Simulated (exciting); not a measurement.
## Electron–core-hole interaction in the Cu L₃ spectrum of LuCuS2

Wanted: the near-edge spectrum and the bound core excitons at the Cu L₃ edge of LuCuS2.

Program: exciting sodium. Level of theory: X-ray absorption, core-level Bethe-Salpeter equation, exchange and statically screened direct term, Tamm-Dancoff, all-electron LAPW+lo LDA. Results are calculated unless marked as measured.

### Step 1. Set-up

It takes space group P3m1 (No. 156, trigonal). The conventional cell has a = 3.830 Å, b = 3.830 Å, c = 6.066 Å, α = 90.00°, β = 90.00°, γ = 120.00°. Lu has 6 S at 2.61 to 2.74 Å nearest. Nearest to Cu lie 4 S at 2.28 to 2.34 Å. Nearest to S lie 3 Cu at 2.34 Å and 3 Lu at 2.74 Å. S has 1 Cu at 2.28 Å and 3 Lu at 2.61 Å nearest. Farther neighbours and most contacts between anions are not listed.

Coordinates:

```cif
data_structure
_symmetry_space_group_name_H-M 'P 1'
_symmetry_Int_Tables_number 1
_cell_length_a 3.8300
_cell_length_b 3.8300
_cell_length_c 6.0658
_cell_angle_alpha 90.000
_cell_angle_beta 90.000
_cell_angle_gamma 120.000
_cell_volume 77.06
loop_
_atom_site_label
_atom_site_type_symbol
_atom_site_fract_x
_atom_site_fract_y
_atom_site_fract_z
_atom_site_occupancy
Lu1 Lu 0.33333 0.66667 0.00287 1
Cu2 Cu 0.66667 0.33333 0.39768 1
S3 S 0.00000 0.00000 0.26903 1
S4 S 0.66667 0.33333 0.77343 1
```

Differences between curves are given as r.m.s. difference over r.m.s. height.

### Step 2. The self-consistent potential

The species files are the program's own, with muffin-tin radii set in the input.

input.xml

```
<input>
  <title>LuCuS2</title>
  <structure speciespath="." autormt="false" epslat="1.0e-5">
    <crystal>
      <basevect>7.2375611404 0.0000000000 0.0000000000</basevect>
      <basevect>-3.6187805701 6.2679118090 0.0000000000</basevect>
      <basevect>0.0000000000 0.0000000000 11.4627111372</basevect>
    </crystal>
    <species speciesfile="Lu.xml" rmt="2.300">
      <atom coord="0.3333333333 0.6666666667 0.0028656000"/>
    </species>
    <species speciesfile="Cu.xml" rmt="2.240">
      <atom coord="0.6666666667 0.3333333333 0.3976766000"/>
    </species>
    <species speciesfile="S.xml" rmt="1.938">
      <atom coord="0.0000000000 0.0000000000 0.2690279400"/>
      <atom coord="0.6666666667 0.3333333333 0.7734298600"/>
    </species>
  </structure>
  <groundstate do="fromscratch" xctype="LDA_PW" ngridk="5 5 2" rgkmax="7" gmaxvr="14" nempty="8" swidth="0.001" maxscl="100" epsengy="1e-5"/>
</input>
```

Started as:

```sh
OMP_NUM_THREADS=1 mpirun -n 2 exciting
```

Output:

```text
EXCITING SODIUM started
********************************************************************************
* Ground-state run starting from atomic densities                              *
********************************************************************************
+ Starting initialization                                                      +
 Lattice vectors (cartesian) :
      7.2375611404      0.0000000000      0.0000000000
     -3.6187805701      6.2679118090      0.0000000000
      0.0000000000      0.0000000000     11.4627111372
 Reciprocal lattice vectors (cartesian) :
      0.8681357139      0.5012183881     -0.0000000000
      0.0000000000      1.0024367762      0.0000000000
      0.0000000000     -0.0000000000      0.5481412933
 Unit cell volume                           :     519.9989551142
 Brillouin zone volume                      :       0.4770205998
 Species :    1 (Lu)
     parameters loaded from                 :    Lu.xml
     name                                   :    lutetium
     nuclear charge                         :     -71.00000000
     electronic charge                      :      71.00000000
     atomic mass                            :  318945.32950000
     muffin-tin radius                      :       2.30000000
     # of radial points in muffin-tin       :     600
     atomic positions (lattice) :
       1 :   0.00000000  0.00000000  0.00000000
 Species :    2 (Cu)
     parameters loaded from                 :    Cu.xml
     name                                   :    copper
     nuclear charge                         :     -29.00000000
     electronic charge                      :      29.00000000
     atomic mass                            :  115837.27170000
     muffin-tin radius                      :       2.24000000
     # of radial points in muffin-tin       :     350
     atomic positions (lattice) :
       1 :   0.33333333  0.66666667  0.39481100
 Species :    3 (S)
     parameters loaded from                 :    S.xml
     name                                   :    sulphur
     nuclear charge                         :     -16.00000000
     electronic charge                      :      16.00000000
     atomic mass                            :   58452.74216000
     muffin-tin radius                      :       1.93800000
     # of radial points in muffin-tin       :     300
     atomic positions (lattice) :
       1 :   0.66666667  0.33333333  0.26616234
       2 :   0.33333333  0.66666667  0.77056426
 Total number of atoms per unit cell        :       4
 Spin treatment                             :    spin-unpolarised
 Number of Bravais lattice symmetries       :      24
 Number of crystal symmetries               :       6
 k-point grid                               :       5    5    2
 Total number of k-points                   :      14
 k-point set is reduced with crystal symmetries
 R^MT_min * |G+k|_max (rgkmax)              :       7.00000000
 Species with R^MT_min                      :       3 (S)
 Maximum |G+k| for APW functions            :       3.61197110
 Maximum |G| for potential and density      :      14.00000000
 G-vector grid sizes                        :      36    36    54
 Total number of G-vectors                  :   24069
 Maximum angular momentum used for
     APW functions                          :       8
     computing H and O matrix elements      :       8
     potential and density                  :       8
     inner part of muffin-tin               :       2
 Total nuclear charge                       :    -132.00000000
 Total electronic charge                    :     132.00000000
 Total core charge                          :      78.00000000
 Total valence charge                       :      54.00000000
 Number of empty states                     :       8
 Total number of valence states             :      36
 Maximum Hamiltonian size                   :     458
 Maximum number of plane-waves              :     418
 Total number of local-orbitals             :      40
 Exchange-correlation type                  :       3
     Perdew-Wang, Phys. Rev. B 45, 13244 (1992)
 Smearing scheme                            :    Gaussian
 Smearing width                             :       0.00100000
 Using multisecant Broyden potential mixing
+ Ending initialization                                                        +
********************************************************************************
* Groundstate module started                                                   *
********************************************************************************
 Output level for this task is set to normal
+ Self-consistent loop started                                                 +
 Density and potential initialised from atomic data
+ SCF iteration number :    1                                                  +
 Total energy                               :    -16993.04743006
 _______________________________________________________________
 Fermi energy                               :         0.28188742
 Kinetic energy                             :     18732.92155646
 Coulomb energy                             :    -35319.70455713
 Exchange energy                            :      -393.93107538
 Correlation energy                         :       -12.33335402
 DOS at Fermi energy (states/Ha/cell)       :         0.00000000
 Electron charges :
     core                                   :        78.00000000
     core leakage                           :         0.00128994
     valence                                :        54.00000000
     interstitial                           :         8.63310993
     charge in muffin-tin spheres :
                  atom     1    Lu          :        68.25283379
                  atom     2    Cu          :        27.11444997
                  atom     3     S          :        13.95004292
                  atom     4     S          :        14.04956339
     total charge in muffin-tins            :       123.36689007
     total charge                           :       132.00000000
 Estimated fundamental gap                  :         0.02011886
        valence-band maximum at    1      0.0000  0.0000  0.0000
     conduction-band minimum at   11      0.6000  0.0000  0.5000
[... further iterations ...]
| Convergence targets achieved. Performing final SCF iteration                 +
 Total energy                               :    -17021.01595440
 _______________________________________________________________
 Fermi energy                               :         0.24618643
 Kinetic energy                             :     18719.07501144
 Coulomb energy                             :    -35332.72440766
 Exchange energy                            :      -395.00513974
 Correlation energy                         :       -12.36141843
 DOS at Fermi energy (states/Ha/cell)       :         0.00000000
 Electron charges :
     core                                   :        78.00000000
     core leakage                           :         0.00125679
     valence                                :        54.00000000
     interstitial                           :         8.31188813
     charge in muffin-tin spheres :
                  atom     1    Lu          :        68.28615466
                  atom     2    Cu          :        27.92450403
                  atom     3     S          :        13.72818046
                  atom     4     S          :        13.74927272
     total charge in muffin-tins            :       123.68811187
     total charge                           :       132.00000000
 Estimated fundamental gap                  :         0.04877665
        valence-band maximum at    1      0.0000  0.0000  0.0000
     conduction-band minimum at   10      0.4000  0.0000  0.5000
+ Self-consistent loop stopped                                                 +
 STATE.OUT is written
********************************************************************************
* Groundstate module stopped                                                   *
********************************************************************************
 Total time spent (seconds)                 :        51.40
| EXCITING SODIUM stopped                                                      =
```

It took 52 s on 2 MPI ranks of Intel Xeon Platinum 8488C (Sapphire Rapids), shared host.

The mesh shows a gap of 1.33 eV. Core levels (Dirac, from the valence top):

| atom | level | energy (eV) |
| --- | --- | --- |
| Cu | 2s1/2 | -1057.4 |
| Cu | 2p1/2 | -927.2 |
| Cu | 2p3/2 | -906.7 |
| Cu | 3s1/2 | -111.2 |

### Step 3. A richer basis for the empty states

Each species file gets more local orbitals, built from u and its energy derivative at 0.15 Ha and u at 0.9 Ha.

input.xml is that of step 2.

SPECIES.xml, added lines

```
<lo l="L">  <!-- L = 0, 1, 2, and 3 from Cs on -->
  <wf matchingOrder="0" trialEnergy="0.1500" searchE="false"/>
  <wf matchingOrder="1" trialEnergy="0.1500" searchE="false"/>
  <wf matchingOrder="0" trialEnergy="0.9000" searchE="false"/>
</lo>
```

Started as:

```sh
OMP_NUM_THREADS=1 mpirun -n 2 exciting
```

Output:

```text
EXCITING SODIUM started
********************************************************************************
* Ground-state run starting from atomic densities                              *
********************************************************************************
+ Starting initialization                                                      +
[... lattice and species ...]
 Spin treatment                             :    spin-unpolarised
 Number of Bravais lattice symmetries       :      24
[...]
valence-band maximum at    1      0.0000  0.0000  0.0000
     conduction-band minimum at   11      0.6000  0.0000  0.5000
+ Self-consistent loop stopped                                                 +
 STATE.OUT is written
********************************************************************************
* Groundstate module stopped                                                   *
********************************************************************************
 Total time spent (seconds)                 :        56.98
| EXCITING SODIUM stopped                                                      =
[key lines of the parts left out:]
Total energy                               :    -17021.01735440
Fermi energy                               :         0.24663316
```

Run time: 58 s. Hardware: 2 MPI ranks.

Against the first ground state the total energy moves by -10 meV an atom and the gap by 0.00 eV.

(Continued in part 2 of 3.)

[Banner, clock and machine lines of the logs are left out without a mark of their own.]

[Logs are printed without paths, hosts, clocks, repeated set-up lines and the standing remarks that a program may print on its own settings, such as how far it seeks lower states.]

[Hosts, paths, dates, database ids (printed as entryN), source tags and the programs' standing remarks are cut or masked in the printed files.]
